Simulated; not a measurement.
# V_F-Lu_Mg in MgF2 (P4_2/mnm), charge +3

Wanted: the geometry of V_F-Lu_Mg at charge +3 in MgF2 (P4_2/mnm), and the states that it brings. We take a cell of 72 host atoms with 1 site emptied and Lu put on another atom's site.

Calculated with an electronic-structure code; plane-wave PAW DFT, PBEsol; relaxation and single points of a defect supercell at fixed charge in a uniform background.

### Step 1. Starting point

The cell holds 71 atoms: 23 Mg, 47 F and 1 Lu. Its edges and angles: a = 9.279 Å, b = 9.279 Å, c = 9.191 Å, α = 90.0°, β = 90.0°, γ = 90.0°. It derives from MgF2 (space group P4_2/mnm). Nearest the centre at fractional (0.326, 0.674, 0.500): Lu25 at 1.00 Å, F28 at 2.24 Å, F32 at 2.24 Å, F27 at 2.24 Å, F34 at 2.24 Å, Mg61 at 2.75 Å, Mg67 at 2.75 Å, F29 at 2.99 Å. The cell carries charge +3.

The host's dielectric constants go in as inputs: (2.03, 2.03, 2.06) for the electrons alone, (5.73, 5.73, 4.84) with the ions, from a response run on this crystal (DFPT, PBEsol) at that run's own cell.

The cell's shortest repeat is 9.2 Å.

Spin is on, and the cell's moment is fixed at 1 μB.

### Step 2. Geometry, PBEsol

Each atom starts 0.05 Å or so off its site in a random direction: a symmetric start keeps its symmetry, and would miss off-centre moves and Jahn–Teller distortions. Forces are taken at one point at (¼, ¼, ¼). The cell holds 3 electrons fewer than the neutral one, with a uniform background that keeps it neutral on the whole. The electron count is odd, so at least one spin is unpaired; this run locks the moment at 1 μB.

Contents of qp3_M1.relax/input.yaml:

```yaml
crystal:
  lattice:
    - [9.27873723, 0.0, 0.0]
    - [0.0, 9.27873723, 0.0]
    - [0.0, 0.0, 9.19092355]
  atoms:
    - { symbol: Mg, position: [0.25, 0.25, 0.16666667] }
    - { symbol: Mg, position: [0.0, 0.0, 0.0] }
    - { symbol: F, position: [0.34826869, 0.34826869, 0.0] }
    - { symbol: F, position: [0.40173131, 0.09826869, 0.16666667] }
    - { symbol: F, position: [0.15173131, 0.15173131, 0.0] }
    - { symbol: F, position: [0.09826869, 0.40173131, 0.16666667] }
    - { symbol: Mg, position: [0.25, 0.25, 0.5] }
    - { symbol: Mg, position: [0.0, 0.0, 0.33333333] }
    - { symbol: F, position: [0.34826869, 0.34826869, 0.33333333] }
    - { symbol: F, position: [0.40173131, 0.09826869, 0.5] }
    - { symbol: F, position: [0.15173131, 0.15173131, 0.33333333] }
    - { symbol: F, position: [0.09826869, 0.40173131, 0.5] }
    - { symbol: Mg, position: [0.25, 0.25, 0.83333333] }
    - { symbol: Mg, position: [0.0, 0.0, 0.66666667] }
    - { symbol: F, position: [0.34826869, 0.34826869, 0.66666667] }
    - { symbol: F, position: [0.40173131, 0.09826869, 0.83333333] }
    - { symbol: F, position: [0.15173131, 0.15173131, 0.66666667] }
    - { symbol: F, position: [0.09826869, 0.40173131, 0.83333333] }
    - { symbol: Mg, position: [0.25, 0.75, 0.16666667] }
    - { symbol: Mg, position: [0.0, 0.5, 0.0] }
    - { symbol: F, position: [0.34826869, 0.84826869, 0.0] }
    - { symbol: F, position: [0.40173131, 0.59826869, 0.16666667] }
    - { symbol: F, position: [0.15173131, 0.65173131, 0.0] }
    - { symbol: F, position: [0.09826869, 0.90173131, 0.16666667] }
    - { symbol: Lu, position: [0.25, 0.75, 0.5] }
    - { symbol: Mg, position: [0.0, 0.5, 0.33333333] }
    - { symbol: F, position: [0.34826869, 0.84826869, 0.33333333] }
    - { symbol: F, position: [0.15173131, 0.65173131, 0.33333333] }
    - { symbol: F, position: [0.09826869, 0.90173131, 0.5] }
    - { symbol: Mg, position: [0.25, 0.75, 0.83333333] }
    - { symbol: Mg, position: [0.0, 0.5, 0.66666667] }
    - { symbol: F, position: [0.34826869, 0.84826869, 0.66666667] }
    - { symbol: F, position: [0.40173131, 0.59826869, 0.83333333] }
    - { symbol: F, position: [0.15173131, 0.65173131, 0.66666667] }
    - { symbol: F, position: [0.09826869, 0.90173131, 0.83333333] }
    - { symbol: Mg, position: [0.75, 0.25, 0.16666667] }
    - { symbol: Mg, position: [0.5, 0.0, 0.0] }
    - { symbol: F, position: [0.84826869, 0.34826869, 0.0] }
    - { symbol: F, position: [0.90173131, 0.09826869, 0.16666667] }
    - { symbol: F, position: [0.65173131, 0.15173131, 0.0] }
    - { symbol: F, position: [0.59826869, 0.40173131, 0.16666667] }
    - { symbol: Mg, position: [0.75, 0.25, 0.5] }
    - { symbol: Mg, position: [0.5, 0.0, 0.33333333] }
    - { symbol: F, position: [0.84826869, 0.34826869, 0.33333333] }
    - { symbol: F, position: [0.90173131, 0.09826869, 0.5] }
    - { symbol: F, position: [0.65173131, 0.15173131, 0.33333333] }
    - { symbol: F, position: [0.59826869, 0.40173131, 0.5] }
    - { symbol: Mg, position: [0.75, 0.25, 0.83333333] }
    - { symbol: Mg, position: [0.5, 0.0, 0.66666667] }
    - { symbol: F, position: [0.84826869, 0.34826869, 0.66666667] }
    - { symbol: F, position: [0.90173131, 0.09826869, 0.83333333] }
    - { symbol: F, position: [0.65173131, 0.15173131, 0.66666667] }
    - { symbol: F, position: [0.59826869, 0.40173131, 0.83333333] }
    - { symbol: Mg, position: [0.75, 0.75, 0.16666667] }
    - { symbol: Mg, position: [0.5, 0.5, 0.0] }
    - { symbol: F, position: [0.84826869, 0.84826869, 0.0] }
    - { symbol: F, position: [0.90173131, 0.59826869, 0.16666667] }
    - { symbol: F, position: [0.65173131, 0.65173131, 0.0] }
    - { symbol: F, position: [0.59826869, 0.90173131, 0.16666667] }
    - { symbol: Mg, position: [0.75, 0.75, 0.5] }
    - { symbol: Mg, position: [0.5, 0.5, 0.33333333] }
    - { symbol: F, position: [0.84826869, 0.84826869, 0.33333333] }
    - { symbol: F, position: [0.90173131, 0.59826869, 0.5] }
    - { symbol: F, position: [0.65173131, 0.65173131, 0.33333333] }
    - { symbol: F, position: [0.59826869, 0.90173131, 0.5] }
    - { symbol: Mg, position: [0.75, 0.75, 0.83333333] }
    - { symbol: Mg, position: [0.5, 0.5, 0.66666667] }
    - { symbol: F, position: [0.84826869, 0.84826869, 0.66666667] }
    - { symbol: F, position: [0.90173131, 0.59826869, 0.83333333] }
    - { symbol: F, position: [0.65173131, 0.65173131, 0.66666667] }
    - { symbol: F, position: [0.59826869, 0.90173131, 0.83333333] }
  host:
    repeats: [2, 2, 3]
    atoms:
      - { symbol: Mg, position: [0.5, 0.5, 0.5] }
      - { symbol: Mg, position: [0.0, 0.0, 0.0] }
      - { symbol: F, position: [0.69653738, 0.69653738, 0.0] }
      - { symbol: F, position: [0.80346262, 0.19653738, 0.5] }
      - { symbol: F, position: [0.30346262, 0.30346262, 0.0] }
      - { symbol: F, position: [0.19653738, 0.80346262, 0.5] }
total_charge: 3
basis:
  ecutwfc: 420
  xc_grid: 2
hamiltonian:
  xc: pbesol
  pseudopotentials: { kind: paw, paw: { folder: soft_1 }, xc_functional: pbe }
kpoints:
  mp_grid: { grid: [1, 1, 1], shift: [0.25, 0.25, 0.25] }
magnetization:
  spin_polarized: true
  initial_magnetization: 1
  spin_locking: { lock_magnetization: hard }
scf:
  occupations: { method: fixed }
  max_iter: 80
output:
  forces: true
  charged_corrections:
    epsilon: [2.03, 2.03, 2.06]
    static_epsilon: [5.73, 5.73, 4.84]
    defect_position: [0.325866, 0.674134, 0.5]
relax:
  f_tol: 0.02
  max_steps: 80
  random_displacement: { amplitude: 0.05, seed: 593 }
checkpoint:
  write: "../qp3_M1.relax.run"
  compress: false
  write_wavefunctions: true
  write_every: 100000
```

Command:

```
> dft run input.yaml --threads 4 --pin off --max-ram 15073MiB --backend cpu --events-out ev --progress --plain --runs-dir out
```

Numbers of over 12 decimals in the logs are rounded to 6 here.

The log of the run:

```text
[... repeated set-up lines and file paths are left out, and long positions are rounded to six places ...]
Engine: dft, aarch64-unknown-linux-gnu
Pseudopotentials: kind: paw
Pseudopotential: Mg, paw, valence charge 10, recommended cutoff 420 eV (normal), soft_1/Mg.paw
Pseudopotential: F, paw, valence charge 7, recommended cutoff 420 eV (normal), soft_1/F.paw
Pseudopotential: Lu, paw, valence charge 25, recommended cutoff 420 eV (normal), soft_1/Lu.paw
Functional definition: PBEsol
  exchange = pbesol_x
  correlation = pbesol_c
Crystal: 71 atoms, lattice volume = 791.292 Å³
Basis set: ecut = 420 eV, 15483 PW (Γ), exchange–correlation on 128×128×128 points (8 copies of the dense FFT grid, shifted against one another)
Bands: 362, of which v1, the nominal top of the filled ones, is band 291 counted from 1 (290 counted from 0)
Symmetry: 1 space group operations
k-points: 1
Non-local potential: Mg, projectors of the file, l = 0: 3, l = 1: 2, l = 2: 1
Non-local potential: F, projectors of the file, l = 0: 2, l = 1: 2, l = 2: 1
Non-local potential: Lu, projectors of the file, l = 0: 3, l = 1: 2, l = 2: 2, l = 3: 3
PAW form: soft (Blöchl's): semilocal exchange-correlation on the pseudo side does not see the compensation charge
PAW frozen core: Mg, regenerated for the run's functional, and the local potential with it (the file was generated under x = pbe(κ = 0.804, μ = 0.219515), c = pbe(β = 0.066725))
PAW frozen core: F, regenerated for the run's functional, and the local potential with it (the file was generated under x = pbe(κ = 0.804, μ = 0.219515), c = pbe(β = 0.066725))
PAW frozen core: Lu, regenerated for the run's functional, and the local potential with it (the file was generated under x = pbe(κ = 0.804, μ = 0.219515), c = pbe(β = 0.066725))
PAW one-centre angular grid: Mg, 110 points (default); XC on 64 Gauss nodes
PAW one-centre angular grid: F, 110 points (default); XC on 64 Gauss nodes
PAW one-centre angular grid: Lu, 590 points (default); XC on 64 Gauss nodes
Initial density: superposition of atomic densities (chi_scale 0.1, normalization cell, long waves kept (reshape's long-wave potential 0.88 eV rms))
Starting moments: Σ|m| = 1 μB on 71 of 71 sites
Initial wavefunctions: pseudopotential atomic-orbital guess
Functional: x = pbesol(κ = 0.804, μ = 0.123457), c = pbesol(β = 0.046)
SCF iter   1: F=—  HF=-96415.249534 eV  |F-HF|=—  |Δ(HF+E_count)|=         —  Δρ=1.07e-1 (↑1.02e-1 ↓1.07e-1)  dr2=7.22e2  dr2_m=2.99e-1  M=1.000 μB ∫|m|=1.055 μB  β_m=0.30  ethr=3.10e-3  ⟨swp⟩=3.0  Hψ=2260  notcnv=0  defer=134
preconditioner: auto → Resta (q_TF=auto, 2.591 Å⁻¹)  ε∞=3.1  [insulator: Δε(μ)=0.027 eV  Ē_g=17.647 eV  n_scr=250 (ndim 8)  ℏωp=25.8 eV  f_vac=0.004  ε∞_Penn≈3.1]
spin=Collinear: Resta preconditioning applied to the charge; magnetization (m = ρ↑ − ρ↓) channel mixes plain (no charge-response kernel on spin).
SCF iter   2: F=—  HF=-96359.813652 eV  |F-HF|=—  |Δ(HF+E_count)|=    5.54e1  Δρ=4.73e-2 (↑4.38e-2 ↓4.73e-2)  dr2=5.20e1  dr2_m=1.54e-1  M=1.000 μB ∫|m|=1.068 μB  β_m=0.30  ethr=3.10e-3  ⟨swp⟩=4.0  Hψ=1635  notcnv=0  defer=138
SCF iter   3: F=—  HF=-96347.847155 eV  |F-HF|=—  |Δ(HF+E_count)|=    1.20e1  Δρ=3.03e-2 (↑2.84e-2 ↓3.03e-2)  dr2=2.48e1  dr2_m=6.32e-2  M=1.000 μB ∫|m|=1.071 μB  β_m=0.49  ethr=3.10e-3  ⟨swp⟩=4.0  Hψ=1215  notcnv=0  defer=139
SCF iter   4: F=—  HF=-96342.313334 eV  |F-HF|=—  |Δ(HF+E_count)|=    5.53e0  Δρ=1.72e-2 (↑1.12e-2 ↓1.72e-2)  dr2=5.79e0  dr2_m=2.22e-1  M=1.000 μB ∫|m|=1.119 μB  β_m=0.49  ethr=3.10e-3  ⟨swp⟩=2.0  Hψ=1325  notcnv=0  defer=139
SCF iter   5: F=—  HF=-96341.224404 eV  |F-HF|=—  |Δ(HF+E_count)|=    1.09e0  Δρ=1.04e-2 (↑5.39e-3 ↓1.04e-2)  dr2=1.73e0  dr2_m=1.25e-1  M=1.000 μB ∫|m|=1.108 μB  β_m=0.52  ethr=9.97e-4  ⟨swp⟩=3.0  Hψ=1532  notcnv=0  defer=136
SCF iter   6: F=—  HF=-96341.069370 eV  |F-HF|=—  |Δ(HF+E_count)|=   1.55e-1  Δρ=1.24e-2 (↑3.85e-3 ↓1.24e-2)  dr2=1.50e0  dr2_m=2.30e-1  M=1.000 μB ∫|m|=1.109 μB  β_m=0.47  ethr=2.99e-4  ⟨swp⟩=2.5  Hψ=1135  notcnv=0  defer=139
SCF iter   7: F=—  HF=-96340.989427 eV  |F-HF|=—  |Δ(HF+E_count)|=   7.99e-2  Δρ=6.49e-3 (↑2.86e-3 ↓6.49e-3)  dr2=4.91e-1  dr2_m=4.73e-2  M=1.000 μB ∫|m|=1.092 μB  β_m=0.46  ethr=2.58e-4  ⟨swp⟩=2.0  Hψ=984  notcnv=0  defer=139
SCF iter   8: F=—  HF=-96340.939316 eV  |F-HF|=—  |Δ(HF+E_count)|=   5.01e-2  Δρ=4.01e-3 (↑1.22e-3 ↓4.01e-3)  dr2=1.75e-1  dr2_m=2.39e-2  M=1.000 μB ∫|m|=1.088 μB  β_m=0.46  ethr=8.45e-5  ⟨swp⟩=2.0  Hψ=912  notcnv=0  defer=139
SCF iter   9: F=—  HF=-96340.933582 eV  |F-HF|=—  |Δ(HF+E_count)|=   5.73e-3  Δρ=2.45e-3 (↑6.27e-4 ↓2.45e-3)  dr2=6.16e-2  dr2_m=8.82e-3  M=1.000 μB ∫|m|=1.085 μB  β_m=0.40  ethr=3.02e-5  ⟨swp⟩=3.0  Hψ=899  notcnv=0  defer=139
SCF iter  10: F=—  HF=-96340.931082 eV  |F-HF|=—  |Δ(HF+E_count)|=   2.50e-3  Δρ=1.10e-3 (↑3.63e-4 ↓1.10e-3)  dr2=1.26e-2  dr2_m=1.86e-3  M=1.000 μB ∫|m|=1.085 μB  β_m=0.46  ethr=1.06e-5  ⟨swp⟩=3.0  Hψ=893  notcnv=0  defer=139
SCF iter  11: F=—  HF=-96340.932559 eV  |F-HF|=—  |Δ(HF+E_count)|=   1.48e-3  Δρ=8.32e-4 (↑2.54e-4 ↓8.32e-4)  dr2=7.76e-3  dr2_m=9.71e-4  M=1.000 μB ∫|m|=1.085 μB  β_m=0.44  ethr=2.17e-6  ⟨swp⟩=2.0  Hψ=1134  notcnv=0  defer=139
[...]
relax step   1: F+E_penalty+E_count = -96340.93571806 eV  Δ(F+E_penalty+E_count) = +0.000e0 eV  max|allowed force component| = 2.860e0 eV/Å  Δτ_max = 0.0000 Å  (20 SCF iters, dr2 threshold 1.00e-5 eV, accepted)
[...]
relax step   2: F+E_penalty+E_count = -96343.18923911 eV  Δ(F+E_penalty+E_count) = -2.254e0 eV  max|allowed force component| = 1.162e0 eV/Å  Δτ_max = 0.1831 Å  (12 SCF iters, dr2 threshold 1.00e-4 eV, accepted)
relax step   3: F+E_penalty+E_count = -96344.01588126 eV  Δ(F+E_penalty+E_count) = -8.266e-1 eV  max|allowed force component| = 3.581e-1 eV/Å  Δτ_max = 0.2000 Å  (14 SCF iters, dr2 threshold 8.44e-5 eV, accepted)
relax step   4: F+E_penalty+E_count = -96344.16850647 eV  Δ(F+E_penalty+E_count) = -1.526e-1 eV  max|allowed force component| = 7.416e-2 eV/Å  Δτ_max = 0.1064 Å  (12 SCF iters, dr2 threshold 1.22e-5 eV, accepted)
relax step   5: F+E_penalty+E_count = -96344.17519847 eV  Δ(F+E_penalty+E_count) = -6.692e-3 eV  max|allowed force component| = 2.516e-2 eV/Å  Δτ_max = 0.0319 Å  (13 SCF iters, accepted)
[...]
relax step   6: F+E_penalty+E_count = -96344.17586075 eV  Δ(F+E_penalty+E_count) = -6.623e-4 eV  max|allowed force component| = 4.329e-3 eV/Å  Δτ_max = 0.0066 Å  (11 SCF iters, accepted)
NSCF: frozen V_eff on 1 k-points
the band table was solved once a step of the walk had ended and its energy, with any forces and stress, was formed, with the checks that follow a solve (2916 applications of the Hamiltonian). They found nothing against the state; [...]
SCF converged after 11 iterations
Stability checked in part: among states of this total moment the steps that led to this state did not find it unstable. No probe was made; neither looks for a lower state of another moment (fixed_total_moment; see scf.lower_state_search)
Magnetization: 1.0000 μB (291.0000 up, 290.0000 down)
Absolute magnetization: 1.0877 μB (∫|ρ↑−ρ↓|, with the PAW one-centre terms)
Spin contamination: 0.0002 ħ² per cell (⟨S²⟩ above its minimum at these occupations)
Per-site moments (μB) at R_I (Å): [(-0.000360611, 0.818385), (-0.000354902, 0.817938), (0.036680, 0.821157), [... 68 left out ...]
Free energy (F): -96344.175861 eV
Harris-Foulkes:  -96344.175861 eV  (|F-HF|=5.52e-9)
Internal energy: -96344.175861 eV  (E = F + TS)
E sigma→0 (E₀):  -96344.175861 eV
Fermi energy:    2.360430 (↑ 2.360430, ↓ 2.307385) eV
--- Per-component energies (eV) ---
  E_band       = -9552.801012
  E_kinetic    = 11364.702455
  E_local      = -72169.201264  (includes V_loc(G=0)·N_el)
  E_nonlocal   = 9286.376563
  E_hartree    = 25866.349270
  E_xc         = -4386.735572
  E_vxc        = -5651.129700  (∫ρ·V_xc dr)
  E_paw        = -23282.580867  (= ΣΔE_a)
  E_vpaw       = -4116.276474  (= ΣTr[D̂ρ^β])
  E_aug_tail   = 0.029095  (compensation charges beyond the density's cutoff)
  E_ewald      = -43027.656063
  E_core_change = 4.540523  (= ΣΔE_core)
  E_smearing   = -0.000000  (= −TS)
  E_closure    = 0.000000  (closes the sum)
  E_deformation_potential = 39.471178  (in the stress; not in F)
  Σ components = -96344.175861   (vs F -96344.175861, Δ=0.00e0)
--- Forces (eV/Å), atoms counted from 1 ---
  atom   1  Mg     0.00052499    -0.00161938    -0.00094635
  atom   2  Mg     0.00056313     0.00002780    -0.00031372
  [... 16 atoms left out ...]
  atom  19  Mg     0.00010466     0.00075075    -0.00052965
  [... 5 atoms left out ...]
  atom  25  Lu    -0.00236636     0.00222143    -0.00000663
  [... 1 atom left out ...]
  atom  27  F     -0.00056734    -0.00045468     0.00062456
  atom  28  F      0.00141249    -0.00018861    -0.00078638
  atom  29  F      0.00217527    -0.00179359    -0.00095525
  [... 2 atoms left out ...]
  atom  32  F      0.00066329    -0.00013821     0.00054905
  atom  33  F     -0.00031388     0.00071601    -0.00140995
  atom  34  F      0.00159107     0.00016824     0.00024751
  [... 26 atoms left out ...]
  atom  61  Mg     0.00177099    -0.00086661    -0.00105957
  [... 5 atoms left out ...]
  atom  67  Mg     0.00186882     0.00026428     0.00092098
  [... 4 atoms left out ...]
  max |Σ_I F_I| component: 5.14e-5 eV/Å
--- Charged-cell corrections in eV (Makov–Payne, q = +3.000 e, ε = [5.730, 5.730, 4.840]) ---
  F (periodic)     = -96344.175861  (uncorrected; the corrections below are reported, never added to it)
  E_corr1          = +3.662754  (monopole, q²α_M/2ε̄L, of the cell on which ε is isotropic)
  F Makov-Payne    = -96340.513106  (F + E_corr1; no measured alignment; for a localised charge, not one spread in a band: unchecked)
  no potential alignment in this run, which stands beside a crystal: run the host's input off dft write-host-input, and read the two finished runs by dft place-levels (neither reads a slab, a wire or a sheet, whose cell leaves a vacuum)
--- Band table (eV) ---
  k-point 0 ↑: bands = ["-68.2063", "-68.2057", "-68.0190", "-68.0169", [... 354 left out ...] "18.0139", "18.0531", "18.0748", "18.1178"]
  k-point 0 ↓: bands = ["-68.2064", "-68.2058", "-68.0191", "-68.0170", [... 354 left out ...] "18.0212", "18.0593", "18.0822", "18.1308"]
--- Relaxed structure (6 steps of the walk, 6 accepted, 0 SCFs on fresh bases) ---
  F+E_penalty+E_count = -96344.17586075 eV   max|allowed force component| = 4.329e-3 eV/Å
  atoms:
    - { symbol: Mg, position: [0.249932, 0.250402, 0.167369] }
    - { symbol: Mg, position: [0.007639, -0.007408, 0.000538] }
    [... 16 atoms left out ...]
    - { symbol: Mg, position: [0.253560, 0.746342, 0.159318] }
    [... 5 atoms left out ...]
    - { symbol: Lu, position: [0.231739, 0.771805, 0.500526] }
    [... 1 atom left out ...]
    - { symbol: F, position: [0.361472, 0.839255, 0.327163] }
    - { symbol: F, position: [0.161216, 0.640405, 0.329189] }
    - { symbol: F, position: [0.078179, 0.921645, 0.500541] }
    [... 2 atoms left out ...]
    - { symbol: F, position: [0.361188, 0.839604, 0.673971] }
    - { symbol: F, position: [0.404854, 0.594856, 0.830643] }
    - { symbol: F, position: [0.161579, 0.640150, 0.671800] }
    [... 26 atoms left out ...]
    - { symbol: Mg, position: [0.516276, 0.483694, 0.316019] }
    [... 5 atoms left out ...]
    - { symbol: Mg, position: [0.516277, 0.483650, 0.685035] }
    [... 4 atoms left out ...]
```

Wall time 4.4 min (4 threads of Arm Neoverse V2, shared host); peak memory 3.2 GiB.

The steps of the relaxation:

| step | energy less that of the first step (eV) | largest force component (eV/Å) |
| --- | --- | --- |
| 1 | 0.0000 | 2.8598 |
| 2 | -2.2535 | 1.1620 |
| 3 | -3.0802 | 0.3581 |
| 4 | -3.2328 | 0.0742 |
| 5 | -3.2395 | 0.0252 |
| 6 | -3.2401 | 0.0043 |

The atoms that moved most (Å, from the sites as typed, ahead of the random displacement, the mean shift of all atoms taken out):

```csv
atom,dx,dy,dz,length
Mg67,0.150,-0.154,0.164,0.270
Mg61,0.150,-0.154,-0.164,0.270
Lu25,-0.170,0.200,0.000,0.263
F29,-0.187,0.183,0.000,0.262
Mg8,-0.139,0.134,-0.053,0.200
Mg14,-0.138,0.134,0.053,0.200
F27,0.122,-0.086,-0.062,0.161
F32,0.119,-0.083,0.062,0.158
```

The largest force component ends at 0.0043 eV/Å, within the tolerance of 0.02 eV/Å. The energy fell by 3.24 eV, counted from the randomly displaced start.

Neighbours of the ideal centre at the end:

| atom | distance (Å) |
| --- | --- |
| Lu25 | 1.259 |
| F28 | 2.213 |
| F34 | 2.217 |
| F27 | 2.232 |
| F32 | 2.241 |
| Mg61 | 3.017 |
| Mg67 | 3.023 |
| F22 | 3.202 |
| F33 | 3.211 |
| F29 | 3.249 |

(Continued in part 2 of 2.)

[Logs are printed without paths, hosts, clocks, repeated set-up lines and the standing remarks that a program may print on its own settings, such as how far it seeks lower states.]

[Hosts, paths, dates, database ids (printed as entryN), source tags and the programs' standing remarks are cut or masked in the printed files.]

[A defect's name tells the site on which it was built; relaxed atoms can leave that site.]

[For some hosts the program warned that the k-mesh of the response run may be too coarse for force constants and the static dielectric constant; such warnings are not shown here.]
